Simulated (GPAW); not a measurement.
# A GW chain in GPAW: CaMg2Bi2 (P-3m1)

Wanted: ground state, empty states, screening and self-energy for CaMg2Bi2 (P-3m1).

Calculated with GPAW 26.7.0; LDA and many-body steps on it, plane waves.

## 1. The structure

Symmetry: P-3m1, No. 164, trigonal system. The conventional cell has a = 4.730 Å, b = 4.730 Å, c = 7.680 Å, α = 90.00°, β = 90.00°, γ = 120.00°. Ca has 6 Bi at 3.30 Å nearest. Nearest to Mg lie 4 Bi at 2.90 to 2.98 Å. Bi has 4 Mg at 2.90 to 2.98 Å and 3 Ca at 3.30 Å nearest. Farther neighbours are not listed.

The cell and positions come from the Crystallography Open Database and are kept as given unless a step says otherwise. Spin-orbit coupling is left out unless a step names it.

## 2. Ground state

This step: GPAW 26.7.0; DFT, LDA, plane waves, PAW.

The ground-state density comes first.

Contents of run.py:

```python
import json
import numpy as np
from gpaw.mpi import world
from ase import Atoms
from gpaw import GPAW, PW, FermiDirac

atoms = Atoms(['Ca', 'Mg', 'Mg', 'Bi', 'Bi'],
    cell=[[4.7300000000, 0.0000000000, 0.0000000000],
      [-2.3650000000, 4.0963001599, 0.0000000000],
      [0.0000000000, 0.0000000000, 7.6800000000]],
    scaled_positions=[[0.0000000000, 0.0000000000, 0.0000000000],
      [0.3333333333, 0.6666666667, 0.6299000000],
      [0.6666666667, 0.3333333333, 0.3701000000],
      [0.3333333333, 0.6666666667, 0.2422000000],
      [0.6666666667, 0.3333333333, 0.7578000000]],
    pbc=(True, True, True))
calc = GPAW(mode=PW(450),
    xc='LDA',
    kpts={'size': (6, 6, 4), 'gamma': True},
    occupations=FermiDirac(0.001),
    nbands=-8,
    convergence={'density': 1e-6, 'bands': -3},
    maxiter=100,
    txt='gs.txt')
atoms.calc = calc
res = {'energy': atoms.get_potential_energy()}
kpts = calc.get_ibz_k_points()
res['kpts'] = kpts
res['eigenvalues'] = [calc.get_eigenvalues(kpt=k) for k in range(len(kpts))]
res['n_electrons'] = calc.get_number_of_electrons()
calc.write('gs.gpw')

if world.rank == 0:
    with open('result.json', 'w') as f:
        json.dump(res, f, default=lambda x: x.tolist())
```

Command:

```console
$ mpirun -n 4 gpaw python run.py
```

Numbers of over 12 decimals in the logs are rounded to 6 here.

Output:

```text
__  _  _
 | _ |_)|_||  |
 |__||  | ||/\| - 26.7.0

Input parameters:
  mode=PW(ecut=450.000000),
  convergence={'density': 1e-06, 'bands': -3},
  kpts=MonkhorstPack(size=(6, 6, 4), gamma=True),
  maxiter=100,
  nbands=-8,
  occupations=Occupations(name='fermi-dirac', width=0.001, fixmagmom=False),
  xc=XC(name='LDA')
  [... matrices ...]
Diagonalizing LCAO Hamiltonian
Converting LCAO to pw mode

              Bi
         Mg

         Bi   Mg

       Ca

Atoms  # Å, Bohr magnetons
|   | symbol |         x |        y |        z |    initial magnetic moments |
| 0 |     Ca |  0.000000 | 0.000000 | 0.000000 | ( 0.0000,  0.0000,  0.0000) |
| 1 |     Mg | -0.000000 | 2.730867 | 4.837632 | ( 0.0000,  0.0000,  0.0000) |
| 2 |     Mg |  2.365000 | 1.365433 | 2.842368 | ( 0.0000,  0.0000,  0.0000) |
| 3 |     Bi | -0.000000 | 2.730867 | 1.860096 | ( 0.0000,  0.0000,  0.0000) |
| 4 |     Bi |  2.365000 | 1.365433 | 5.819904 | ( 0.0000,  0.0000,  0.0000) |

Unit cell  # Å
| periodic |         x |        y |        z |  lengths |     angles |
|      yes |  4.730000 | 0.000000 | 0.000000 | 4.730000 |  90.000000 |
|      yes | -2.365000 | 4.096300 | 0.000000 | 4.730000 |  90.000000 |
|      yes |  0.000000 | 0.000000 | 7.680000 | 7.680000 | 120.000000 |

Number of symmetries: 12
Symmetry operations  # r_c * U_cc + t_c -> r_c
|    | kind |            matrix            |
|  0 |  σ   |  1, 1, 0,  0,-1, 0,  0, 0, 1 |
|  1 |  S6  |  1, 1, 0, -1, 0, 0,  0, 0,-1 |
|  2 |  E   |  1, 0, 0,  0, 1, 0,  0, 0, 1 |
|  3 |  C2  |  1, 0, 0, -1,-1, 0,  0, 0,-1 |
|  4 |  C2  |  0, 1, 0,  1, 0, 0,  0, 0,-1 |
|  5 |  C3  |  0, 1, 0, -1,-1, 0,  0, 0, 1 |
|  6 |  S6  |  0,-1, 0,  1, 1, 0,  0, 0,-1 |
|  7 |  σ   |  0,-1, 0, -1, 0, 0,  0, 0, 1 |
|  8 |  σ   | -1, 0, 0,  1, 1, 0,  0, 0, 1 |
|  9 |  i   | -1, 0, 0,  0,-1, 0,  0, 0,-1 |
| 10 |  C3  | -1,-1, 0,  1, 0, 0,  0, 0, 1 |
| 11 |  C2  | -1,-1, 0,  0, 1, 0,  0, 0,-1 |

BZ-sampling:
  Number of BZ points: 144
  Number of IBZ points: 24

  Monkhorst-Pack size: [6, 6, 4]
  Monkhorst-Pack shift: [0.083333, 0.083333, 0.125]

K-points  # in reciprocal-cell coordinates
|     |                                coordinates |     weight |
|   0 | (  0.00000000,   0.00000000,   0.00000000) | 0.00694444 |
|   1 | (  0.00000000,   0.00000000,   0.25000000) | 0.01388889 |
|   2 | (  0.00000000,   0.00000000,   0.50000000) | 0.00694444 |
|   3 | (  0.16666667,   0.00000000,  -0.25000000) | 0.04166667 |
|   4 | (  0.16666667,   0.00000000,   0.00000000) | 0.04166667 |
|   5 | (  0.16666667,   0.00000000,   0.25000000) | 0.04166667 |
|   6 | (  0.16666667,   0.00000000,   0.50000000) | 0.04166667 |
|   7 | (  0.33333333,  -0.16666667,   0.00000000) | 0.04166667 |
|   8 | (  0.33333333,  -0.16666667,   0.25000000) | 0.08333333 |
|   9 | (  0.33333333,  -0.16666667,   0.50000000) | 0.04166667 |
| ... |                                            |            |
|  23 | (  0.50000000,   0.50000000,   0.50000000) | 0.02083333 |

Plane wave coefficients: 3273
Cutoff: 450.000000 eV

Spin-components: 1 (collinear spins)
Bands:           38
Projectors:      27
Spin-degeneracy: 2
Datatype:        complex128

  Storage: CPU
  Wave functions: 47_759_616 bytes (11_939_904 per core)
  Projectors: 37_704_960 bytes (9_426_240 per core)
  [... matrices ...]
Parallelization:
  kpt:    4
  domain: 1
  band:   1

Density:
  Valence electrons: 60.0
  Components: 1
  Grid points: [24 24 40]
  Charge: 0.0  # |e|

Potential:
  Grid points: [24 24 40]

species:
  Ca:
    name:    Calcium
    Z:       20.0
    valence: 10
    core:    10
    charge:  0.0  # [|e|]
    compensation charges:
      type: gauss
      rc: 0.37  # [Å]
      lmax: 2
    cutoffs:
      filter: 2.10  # [Å]
      core: 1.17  # [Å]
    projectors
    | kind |    occ | energy [eV] | rcut [Å] |
    |   3s |  2.000 |     -46.826 |    1.175 |
    |   4s |  2.000 |      -3.864 |    1.175 |
    |   3p |  6.000 |     -27.986 |    1.154 |
    |    p |        |      -0.774 |    1.154 |
    |    d |        |       0.000 |    0.937 |

    Using partial waves for Ca as LCAO basis

  Mg:
    name:    Magnesium
    Z:       12.0
    valence: 10
    core:    2
    charge:  0.0  # [|e|]
    compensation charges:
      type: gauss
      rc: 0.33  # [Å]
      lmax: 2
    cutoffs:
      filter: 1.86  # [Å]
      core: 0.54  # [Å]
    projectors
    | kind |    occ | energy [eV] | rcut [Å] |
    |   2s |  2.000 |     -79.291 |    1.090 |
    |   3s |  2.000 |      -4.782 |    1.090 |
    |   2p |  6.000 |     -46.725 |    1.085 |
    |   3p |  0.000 |      -1.374 |    1.085 |
    |    d |        |       0.000 |    1.037 |

    Using partial waves for Mg as LCAO basis

  Bi:
    name:    Bismuth
    Z:       83.0
    valence: 15
    core:    68
    charge:  0.0  # [|e|]
    compensation charges:
      type: gauss
      rc: 0.38  # [Å]
      lmax: 2
    cutoffs:
      filter: 2.23  # [Å]
      core: 2.33  # [Å]
    projectors
    | kind |    occ | energy [eV] | rcut [Å] |
    |   6s |  2.000 |     -14.665 |    1.286 |
    |   6p |  3.000 |      -4.777 |    1.275 |
    |   5d | 10.000 |     -27.225 |    1.349 |
    |    s |        |      12.546 |    1.286 |
    |    p |        |      22.434 |    1.275 |
    |    d |        |      -0.013 |    1.349 |

    Using partial waves for Bi as LCAO basis

Reference energy: -1198397.568237  # eV

eigensolver:
  PPCG
  Converge bands: -3
  niter=2

density mixing:
  MSR1-Mixer
  Pratt-step length: 0.05
  Maximum mixing coefficient: 0.75
  Old densities: 10
  SVD Regularization: 0.005
  Good broyden scale: 1.0
  Trust region scale: 1.0
  Backstep threshold: 4.0
  History deletion threshold: 6.0
  Fourier metric: weight=20.0, sigma=0.015

occupation numbers:
  Fermi-Dirac:
    width: 0.0010  # eV

poisson solver:
  ecut: 3600.000000  # eV

xc functional:
  name: None

Initialization done in: 2.311 s

convergence criteria:
- Maximum integral of absolute [dens]ity change: 1e-06 electrons / valence electron
- Maximum [total energy] change in last 3 cyles: 0.0005 eV / valence electron
- Maximum integral of absolute [eigenst]ate change: 4e-08 eV^2 / valence electron
maximum number of iterations: 100

SCF iterations
|iter     |     time |      energy | eigst |  dens |
|iter:   1|  |  -20.100226 | +0.60 |       |
|iter:   2|  |  -20.236384 | +0.18 | -1.35 |
|iter:   3|  |  -22.638862 | -0.08 | -1.37 |
|iter:   4|  |  -19.998104 | +0.26 | -1.23 |
|iter:   5|  |  -19.943592 | -0.41 | -1.74 |
|iter:   6|  |  -19.948029 | -1.02 | -2.25 |
|iter:   7|  |  -19.948565c| -1.32 | -2.87 |
|iter:   8|  |  -19.948631c| -1.56 | -3.56 |
|iter:   9|  |  -19.948636c| -1.66 | -4.14 |
|iter:  10|  |  -19.948637c| -1.83 | -4.81 |
|iter:  11|  |  -19.948637c| -1.94 | -5.26 |
|iter:  12|  |  -19.948637c| -2.09 | -5.78 |
|iter:  13|  |  -19.948637c| -2.03 | -6.37c|
|iter:  14|  |  -19.948637c| -2.21 | -6.90c|
|iter:  15|  |  -19.948637c| -2.46 | -7.62c|
|iter:  16|  |  -19.948637c| -2.61 | -8.11c|
|iter:  17|  |  -19.948637c| -2.79 | -8.67c|
|iter:  18|  |  -19.948637c| -2.90 | -9.05c|
|iter:  19|  |  -19.948637c| -3.02 | -9.44c|
|iter:  20|  |  -19.948637c| -3.09 | -9.98c|
|iter:  21|  |  -19.948637c| -3.14 |-10.27c|
|iter:  22|  |  -19.948637c| -3.22 |-10.70c|
|iter:  23|  |  -19.948637c| -3.21 |-11.23c|
|iter:  24|  |  -19.948637c| -3.40 |-11.63c|
|iter:  25|  |  -19.948637c| -3.45 |-11.73c|
|iter:  26|  |  -19.948637c| -3.57 |-11.99c|
|iter:  27|  |  -19.948637c| -3.66 |-11.85c|
|iter:  28|  |  -19.948637c| -3.68 |-11.87c|
|iter:  29|  |  -19.948637c| -3.78 |-11.69c|
|iter:  30|  |  -19.948637c| -3.52 |-12.37c|
[...]
|iter:  40|  |  -19.948637c| -6.76 |-12.44c|
|iter:  41|  |  -19.948637c| -6.81 |-12.74c|
|iter:  42|  |  -19.948637c| -6.92 |-12.58c|
|iter:  43|  |  -19.948637c| -6.71 |-12.75c|
|iter:  44|  |  -19.948637c| -7.36 |-12.55c|
|iter:  45|  |  -19.948637c| -7.73c|-13.07c|

Converged in 45 steps
SCF loop duration: 26.498 s (0.589 s/step)
Energy contributions relative to reference atoms: (reference = -1198397.568237)
  [... matrices ...]
Energy contributions:
  Kinetic:          23.191121
  Coulomb:         -15.852207
  Zero:             -3.356694
  External:          0.000000
  Xc:              -23.930857
  Entropy:          -0.000000
  Spinorbit:         0.000000
  ----------------------------
  Free energy:     -19.948637
  Extrapolated:    -19.948637

dipole moment: (-7.836132, -13.572579, -25.446721)  # |e|*Ang

Fermi level: 4.751
Eigenvalues  # (at kpt = [0.000, 0.000, 0.000])
| band index |      eig [eV] | occ [0-2] |
|          0 |       -71.137 |     2.000 |
|        ... |               |           |
|         22 |        -6.471 |     2.000 |
|         23 |        -5.772 |     2.000 |
|         24 |         0.304 |     2.000 |
|         25 |         3.418 |     2.000 |
|         26 |         3.418 |     2.000 |
|         27 |         4.512 |     2.000 |
|         28 |         4.512 |     2.000 |
|         29 |         4.616 |     2.000 |
|         30 |         5.148 |     0.000 |
|         31 |         5.517 |     0.000 |
|         32 |         6.684 |     0.000 |
|         33 |         6.898 |     0.000 |
|         34 |         6.898 |     0.000 |
|         35 |         7.457 |     0.000 |
|         36 |         7.463 |     0.000 |
|         37 |         8.285 |     0.000 |

Gap: 0.531 eV
Transition (v -> c):
  (s=0, k=0, n=29, [0.00, 0.00, 0.00]) -> (s=0, k=0, n=30, [0.00, 0.00, 0.00])
No difference between direct/indirect transitions
# Writing to gs.gpw (mode='')
  [... matrices ...]
```

Wall time 31 s (4 MPI ranks of AMD EPYC 9R14 (Zen 4), shared host); peak memory 0.86 GiB.

Numbers from this step:

| Quantity | Value |
| --- | --- |
| total energy | -19.95 eV |
| gap | 0.5314 eV |
| k of the valence top | 0, 0, 0 |
| k of the conduction bottom | 0, 0, 0 |
| least direct gap | 0.5314 eV |

The gap is direct, at Γ.

## 3. Empty states on the mesh, 3×3×2 mesh, 251 bands

The sums over transitions need many empty states on a uniform mesh; this step solves for them.

Contents of run.py:

```python
import json
import numpy as np
from gpaw.mpi import world
from gpaw import GPAW

calc = GPAW('gs.gpw').fixed_density(kpts={'size': (3, 3, 2), 'gamma': True},
    parallel={'domain': 1, 'band': 1},
    txt='nscf.txt')
calc.diagonalize_full_hamiltonian(nbands=251)
calc.write('full.gpw', mode='all')
res = {}
kpts = calc.get_ibz_k_points()
res['kpts'] = kpts
res['eigenvalues'] = [calc.get_eigenvalues(kpt=k) for k in range(len(kpts))]
res['n_electrons'] = calc.get_number_of_electrons()

if world.rank == 0:
    with open('result.json', 'w') as f:
        json.dump(res, f, default=lambda x: x.tolist())
```

Command:

```console
$ mpirun -n 4 gpaw python run.py
```

Output:

```text
Diagonalizing LCAO Hamiltonian
Converting LCAO to pw mode
convergence criteria:
- Maximum integral of absolute [eigenst]ate change: 4e-08 eV^2 / valence electron
maximum number of iterations: 100

SCF iterations
|iter     |     time |      energy | eigst |  dens |
|iter:   1|  |             | +0.49 |       |
|iter:   2|  |             | +0.19 |       |
|iter:   3|  |             | -0.11 |       |
[...]
|iter:  48|  |             | -6.18 |       |
|iter:  49|  |             | -6.26 |       |
[... further lines of this kind ...]
|iter:  68|  |             | -7.98c|       |
SCF steps: 68
  __  _  _
 | _ |_)|_||  |
 |__||  | ||/\| - 26.7.0

Input parameters:
  mode=PW(ecut=450.000000),
  convergence={'density': 1e-06, 'bands': -3},
  gpts=array([24, 24, 40]),
  kpts=MonkhorstPack(size=(3, 3, 2), gamma=True),
  maxiter=100,
  nbands=38,
  occupations=Occupations(name='fermi-dirac', width=0.001, fixmagmom=False),
  parallel={'domain': 1, 'band': 1},
  xc=XC(name='LDA')
Matrix size: 3273x3273
# Writing to full.gpw (mode='all')
  [... matrices ...]

timing:  # [seconds]
  Total: 27.602  # ━━━━━━━━━━━━━━━━━━━━━━━━━━━━━━━━━━━━━━━━━━━━━━━━━━━━━━━━━━
```

It took 41 s on 4 MPI ranks; peak memory 3.5 GiB; 2.7 min of CPU time.

This step gave:

| Property | Result |
| --- | --- |
| gap | 0.5314 eV |
| k of the valence top | 0, 0, 0 |
| k of the conduction bottom | 0, 0, 0 |
| least direct gap | 0.5314 eV |
| k points computed | 6 |
| lowest point of the top converged band, above the valence top | 65.9942 eV |

On this mesh the gap is 0.531 eV.

## 4. Screening and self-energy, 3×3×2 mesh, 112 bands, screening to 48 eV

Now the one-shot GW correction: screening in the RPA, then the self-energy of the levels asked for.

This step: G0W0 on LDA, plane waves, PAW.

Contents of run.py:

```python
import json
import numpy as np
from gpaw.mpi import world
from gpaw.response.g0w0 import G0W0

gw = G0W0('full.gpw',
    filename='gw',
    kpts=[0],
    bands=(28, 32),
    ecut=48,
    nbands=112,
    integrate_gamma='WS',
    ppa=True)
gw.calculate()
res = {mode: {k: v for k, v in r.items() if k != 'sigma_eskwn'}
       for mode, r in gw.all_results.items()}

if world.rank == 0:
    with open('result.json', 'w') as f:
        json.dump(res, f, default=lambda x: x.tolist())
```

Command:

```console
$ mpirun -n 4 gpaw python run.py
```

Output:

```text
Using integrator: PointIntegrator
FrequencyGridDescriptor(from 0.000+0.000j to 0.000+27.211j eV, 2 points)
Nonperiodic BCs:  [False False False]
Using integrator: PointIntegrator
FrequencyGridDescriptor(from 0.000+0.000j to 0.000+27.211j eV, 2 points)
Nonperiodic BCs:  [False False False]
  ___  _ _ _
 |   || | | |
 | | || | | |
 |__ ||_____|
 |___|

BZ k-points: Symmetries present (total): 12

  [... matrices ...]
18 k-points: 3 x 3 x 2 Monkhorst-Pack grid + [0.000000,0.000000,1/4]
6 k-points in the irreducible part of the Brillouin zone
       k-points in crystal coordinates                weights
   0:     0.00000000    0.00000000    0.00000000          1/18
   1:     0.00000000    0.00000000    0.50000000          1/18
   2:     0.33333333    0.00000000    0.00000000          6/18
   3:     0.33333333    0.00000000    0.50000000          6/18
   4:     0.33333333    0.33333333    0.00000000          2/18
   5:     0.33333333    0.33333333    0.50000000          2/18

Distributing spins, k-points and bands (1 x 1 x 4) over 4 processes
Number of blocks: 1

Quasi particle states:
k-points (IBZ indices): [0]
Band range: (28, 32)
  [... matrices ...]
Computational parameters:
Plane wave cut-off: 48 eV
Number of bands: 112
Coulomb cutoff: None
Broadening: 0.1 eV

fxc modes: GW
Kernel: RPA
Using Godby-Needs plasmon-pole approximation:
  Fitting energy: i*E0, E0 = 1.000 Hartree
Summing all q:

Calculating screened Coulomb potential
No Coulomb truncation
FrequencyGridDescriptor(from 0.000+0.000j to 0.000+27.211j eV, 2 points)
Removing empty qpoint cache files...

Calculating chi0 body with:
    Ground state adapter containing:
    Number of spins: 1
    Number of kpoints: 18
    Number of irreducible kpoints: 6
    Number of completely occupied states: 30
    Number of partially occupied states: 30
    Occupied states memory: 10.546875 M / cpu

    Linear response parametrization:
    q_c: [0.0, 0.0, 0.0]
    Number of frequency points: 2
    Planewave cutoff: 48.0
    Number of bands: 112
    Number of planewaves: 111
    Broadening (eta): 1e-06
    comm.size: 4
    kncomm.size: 4
    blockcomm.size: 1

    Memory estimate of potentially large arrays:
        chi0_wGG: 0.376007 M / cpu
Integrating chi0 body.

Symmetries of q_c:
    Direct symmetries (Uq -> q): 12
    Indirect symmetries (TUq -> q): 0
In total 12 allowed symmetries.

  [... matrices ...]
6 groups of equivalent kpoints. 66.666667% reduction.

Integral kind: response function
Integrating chi0 head and wings.

Symmetries of q_c:
    Direct symmetries (Uq -> q): 12
    Indirect symmetries (TUq -> q): 0
In total 12 allowed symmetries.

  [... matrices ...]
6 groups of equivalent kpoints. 66.666667% reduction.

Integral kind: response function wings

Calculating chi0 body with:
    Ground state adapter containing:
    Number of spins: 1
    Number of kpoints: 18
    Number of irreducible kpoints: 6
    Number of completely occupied states: 30
    Number of partially occupied states: 30
    Occupied states memory: 10.546875 M / cpu

[... the further q-points ...]

Results:
f:      Occupation numbers
eps:     KS-eigenvalues [eV]
vxc:     KS vxc [eV]
exx:     Exact exchange [eV]
sigma:   Self-energies [eV]
dsigma:  Self-energy derivatives
Z:       Renormalization factors
qp:      QP-energies [eV]

k-point 0 (0): (0.000, 0.000, 0.000)                GW
band       f     eps     vxc     exx   sigma  dsigma       Z      qp
                                                                   GW
  28   1.000   4.512 -13.030 -14.193   1.372  -0.264   0.791   4.678
  29   1.000   4.616 -13.050 -13.881   1.133  -0.263   0.792   4.856
  30   0.000   5.148 -12.106  -8.058  -3.023  -0.256   0.796   5.964
  31   0.000   5.517 -10.918  -6.849  -3.315  -0.269   0.788   6.112
```

Elapsed: 16 s, on 4 MPI ranks; peak memory 1.5 GiB.

This step gave:

```
G0W0 gap on the points computed              : 1.108 eV
least direct G0W0 gap on the computed points : 1.108 eV
Z at the valence top                         : 0.7915
Z at the conduction bottom                   : 0.7961
starting gap on the mesh                     : 0.5314 eV
k of the valence top                         : 0, 0, 0
k of the conduction bottom                   : 0, 0, 0
```

The gap on the mesh goes from 0.53 eV to 1.11 eV, a correction of +0.58 eV.

Limits: finite bands, cutoff and mesh; model gap, bands may invert with spin-orbit coupling; no spin-orbit coupling; coarse k mesh. v1 is the top filled band, c1 the lowest empty one. Levels before and after the correction, in eV, zero at the valence-band top of each column:

```tsv
	conduction bottom	valence top
Kohn-Sham	0.53	0.00
G0W0	1.11	0.00
```

```tsv
	level	energy (eV)
Kohn-Sham	Γ v2	-0.104
Kohn-Sham	Γ v1	0.000
Kohn-Sham	Γ c1	0.531
Kohn-Sham	Γ c2	0.901
G0W0	Γ v2	-0.178
G0W0	Γ v1	0.000
G0W0	Γ c1	1.108
G0W0	Γ c2	1.257
```

## 5. Where the time went

Times are wall times on 4 MPI ranks of AMD EPYC 9R14 (Zen 4), shared host, good to a factor of about two.

```tsv
step	time	share	memory (GiB)
ground state	31 s	35 %	0.86
empty states on the mesh	41 s	47 %	3.5
screening and self-energy	16 s	18 %	1.5
```

## 6. What came out

```yaml
lda_gap: 0.53 eV, direct
g0w0_gap_on_the_mesh: 1.11 eV
gw_settings: 3×3×2 mesh, 112 bands, screening to 48 eV, Godby-Needs plasmon pole
known_limits: not at the basis limit; no spin-orbit coupling; coarse k mesh
```

**Reading.** G0W0 moves the gap on the mesh from 0.53 eV to 1.11 eV (+0.58 eV), with Z of 0.79 and 0.80 at the edges. Only 1 of the mesh's irreducible points was corrected, so a valley elsewhere could overtake. Bands and cutoff are finite, so the gap is not at the basis limit. The miss can reach some tenths of an eV and take either sign; the mesh is an error of its own. These stock PAW sets were not made for GW. In the G0W0 run levels were corrected at 1 k point alone, so a gap called «on the mesh» is the least over those, and an edge elsewhere would be missed. The 3×3×2 mesh is coarse for this cell, which bears on the long-range parts of exchange and screening. Where an edge is built on 6p states of lead, bismuth or thallium, scalar-relativistic gaps usually stand too wide, by a few tenths to over one eV. The many-body steps are scalar-relativistic: spin-orbit coupling is not in them.

[Paths, hosts, dates, memory and timing lines, banners, echoed tables and standing remarks are left out of the program output.]

[Logs are printed without paths, hosts, clocks, repeated set-up lines and the standing remarks that a program may print on its own settings, such as how far it seeks lower states.]

[Runs of the session that timed out or met a known fault of the program may be left out.]

[Hosts, paths, dates, database ids (printed as entryN), source tags and the programs' standing remarks are cut or masked in the printed files.]
